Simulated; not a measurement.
**Collinear magnetic orders of LaCo2P2**

Aim: find out whether LaCo2P2 carries moments, and which collinear order costs least.

Main program and level: unnamed code; LDA; plane-wave spin-polarised DFT, collinear, default PAW files, self-consistent single point.

The experiments to compare with:

For LaCo2P2, tetragonal ThCr2Si2-type (polycrystalline, earlier study), “Co-existence of short- and long-range magnetic order in LaCo2P2” (2021, arxiv:2107.02560) quotes earlier work: moment (ordered moment per Co, perpendicular to [001]) 0.44 ± 0.03 μB [Literature value from an earlier neutron study; in-plane direction not resolved by powder …].

Most raw output is cut from this account.

In doubt: warnings of the run leave room for a lower electronic state (step 3), so energies may not be the lowest and differences between runs may mislead.

### 1. Starting point

It takes space group I4/mmm (No. 139, tetragonal). The conventional cell has a = 3.800 Å, b = 3.800 Å, c = 11.014 Å, α = 90.00°, β = 90.00°, γ = 90.00°. Nearest to La lie 8 P at 3.15 Å and 8 Co at 3.35 Å. Co has 4 P at 2.20 Å and 4 Co at 2.69 Å and 4 La at 3.35 Å nearest. Nearest to P lie 4 Co at 2.20 Å and 4 La at 3.15 Å. Farther neighbours are not listed.

### 2. Start 1: ferro ++

The first start has every moment pointing the same way.

The input, input.yaml:

```yaml
crystal:
  lattice:
    - [-1.9001893235, 1.9001893235, 5.5070500327]
    - [1.9001893235, -1.9001893235, 5.5070500327]
    - [1.9001893235, 1.9001893235, -5.5070500327]
  atoms:
    - { symbol: La, position: [0.0, 0.0, 0.0] }
    - { symbol: Co, position: [0.75, 0.25, 0.5], spin: 2.0 }
    - { symbol: Co, position: [0.25, 0.75, 0.5], spin: 2.0 }
    - { symbol: P, position: [0.35034909, 0.35034909, 0.0] }
    - { symbol: P, position: [0.64965091, 0.64965091, 0.0] }
magnetization:
  spin_polarized: true
kpoints:
  mp_grid: { grid: [14, 14, 14] }
hamiltonian:
  xc: lda
scf:
  occupations: { method: fermi_dirac, width: 0.1 }
  lower_state_search: "off"
checkpoint:
  write: ground.run
  compress: false
  write_wavefunctions: false
  write_every: 100000
```

The run is started by

```bash
$ dft run input.yaml --threads 4 --pin off --max-ram 8192MiB --backend cpu --events-out ev --progress --plain --runs-dir out
```

Elapsed: 39 s, on 4 threads of Arm Neoverse V1, shared host; peak memory 1.1 GiB; 2.5 min of CPU time.

Site moment by atom:

```csv
atom,site moment (μB)
La1,0.010
Co2,0.341
Co3,0.341
P4,0.005
P5,0.005
```

The run ends ferromagnetic, with moments up to 0.341 μB.

### 3. Start 2: antiferro +−

Now an order with opposed moments, at the same cutoff and smearing.

input.yaml: that of step 2 with these lines changed.

```diff
@@ -8,3 +8,3 @@
     - { symbol: Co, position: [0.75, 0.25, 0.5], spin: 2.0 }
-    - { symbol: Co, position: [0.25, 0.75, 0.5], spin: 2.0 }
+    - { symbol: Co, position: [0.25, 0.75, 0.5], spin: -2.0 }
     - { symbol: P, position: [0.35034909, 0.35034909, 0.0] }
```

Elapsed: 93 s, on 4 threads; peak memory 1.2 GiB; 6.1 min of CPU time.

The site moment vanishes on all atoms.

The run ends non-magnetic by the rule used here (no moment over 0.15 μB; the largest is 0.000), 0.971 meV an atom above the first run in free energy.

### 4. Order 3, typed as antiferro q=(0,0,1/2) +−−+

Wavevectors q are in fractions of the reciprocal vectors of the first cell as typed.

The cell is doubled to 10 atoms to hold this order.

input.yaml, the sections that differ from step 3:

```yaml
crystal:
  lattice:
    - [-1.9001893235, 1.9001893235, 5.5070500327]
    - [1.9001893235, -1.9001893235, 5.5070500327]
    - [3.800378647, 3.800378647, -11.0141000654]
  atoms:
    - { symbol: La, position: [0.0, 0.0, 0.0] }
    - { symbol: La, position: [0.0, 0.0, 0.5] }
    - { symbol: Co, position: [0.75, 0.25, 0.25], spin: 2.0 }
    - { symbol: Co, position: [0.75, 0.25, 0.75], spin: -2.0 }
    - { symbol: Co, position: [0.25, 0.75, 0.25], spin: -2.0 }
    - { symbol: Co, position: [0.25, 0.75, 0.75], spin: 2.0 }
    - { symbol: P, position: [0.35034909, 0.35034909, 0.0] }
    - { symbol: P, position: [0.35034909, 0.35034909, 0.5] }
    - { symbol: P, position: [0.64965091, 0.64965091, 0.0] }
    - { symbol: P, position: [0.64965091, 0.64965091, 0.5] }
kpoints:
  mp_grid: { grid: [14, 14, 7] }
# magnetization, hamiltonian, scf, checkpoint: as in step 3
```

Wall time 1.9 min (4 threads); peak memory 2.7 GiB.

The site moment vanishes on all atoms.

The run ends non-magnetic by the rule used here (no moment over 0.15 μB; the largest is 0.000), 0.971 meV an atom above the first run in free energy.

### 5. Run 4 (antiferro q=(0,0,1/2) +−+−)

A self-consistent run from these starting moments shows which magnetic state they lead to.

This order needs a doubled cell of 10 atoms.

input.yaml: that of step 4 with these lines changed.

```diff
@@ -10,4 +10,4 @@
     - { symbol: Co, position: [0.75, 0.25, 0.75], spin: -2.0 }
-    - { symbol: Co, position: [0.25, 0.75, 0.25], spin: -2.0 }
-    - { symbol: Co, position: [0.25, 0.75, 0.75], spin: 2.0 }
+    - { symbol: Co, position: [0.25, 0.75, 0.25], spin: 2.0 }
+    - { symbol: Co, position: [0.25, 0.75, 0.75], spin: -2.0 }
     - { symbol: P, position: [0.35034909, 0.35034909, 0.0] }
```

The job ended after 1.9 min (4 threads; peak memory 2.7 GiB).

The run ends non-magnetic by the rule used here (no moment over 0.15 μB; the largest is 0.000), 0.971 meV an atom above the first run in free energy.

### 6. The states side by side

Lowest of the starts tried; no proof of the ground state; «order kept» is no where a typed moment turned over or fell under 0.15 μB. Ranking, by row:

```csv
typed order,final state,order kept,energy over the lowest (meV an atom),energy (meV a magnetic atom),largest moment (μB),net moment (μB a cell),atoms
ferro ++,ferromagnetic,yes,0,0,0.341,0.727,5
antiferro +-,non-magnetic,no,0.971,2.427,0,0,5
"antiferro q=(0,0,1/2) +--+",non-magnetic,no,0.971,2.428,0,0,10
"antiferro q=(0,0,1/2) +-+-",non-magnetic,no,0.971,2.428,0,0,10
```

### 7. Results

| Quantity | Value |
| --- | --- |
| lowest state found | ferromagnetic (typed ferro ++) |
| largest site moment in that state | 0.341 μB |
| net moment a cell in that state | 0.73 μB |
| next state | non-magnetic, 2.43 meV a magnetic atom higher |

**Reading.** Of the runs that finished, the ferromagnetic state from the start «ferro ++» lies lowest, with moments up to 0.341 μB, 2.4 meV a magnetic atom below the next, a non-magnetic state. That difference is the free energy gained by forming the moments at this smearing; at zero width it is larger. 3 of 4 starts lost or turned typed moments, so their energies belong to the state reached, not the one typed. These are free energies at a smearing of 0.1 eV; extrapolated to zero width the step to the next state is 9.20 meV a magnetic atom.

What this leaves open: Only free energies at a smearing of 0.1 eV are compared; with states at the Fermi level the differences shift at zero width. Only 2 distinct end states were reached, which is no proof of the ground state: further patterns and wavevectors are not in the ranking. Computed site moments are spin alone, inside a sphere; measured ones hold the orbital part as well. The cell is a computed entry of a database, at its computed volume; whether it is the phase that this substance takes at low temperature was not checked, so the results belong to this structure alone. The program's own search for lower states was off in the run that this rests on.

Calculation against experiment:

| quantity | measured | LDA |
| --- | --- | --- |
| moment (Co) (μB) | 0.44 | 0.34 (-22.4 %) |

Measured values from arxiv:2107.02560 (2021).

How well it matches: The moment is off by -22.4 %. No cell relaxation is part of this session.

[Logs and program files are shortened in this print: banners, set-up blocks, solver, clock and traceback lines can be left out without a mark of their own.]

[Logs are printed without paths, hosts, clocks, repeated set-up lines and the standing remarks that a program may print on its own settings, such as how far it seeks lower states.]

[Hosts, paths, dates, database ids (printed as entryN), source tags and the programs' standing remarks are cut or masked in the printed files.]

[Where a cell is said to come from a database of computed structures, the database is the Materials Project.]
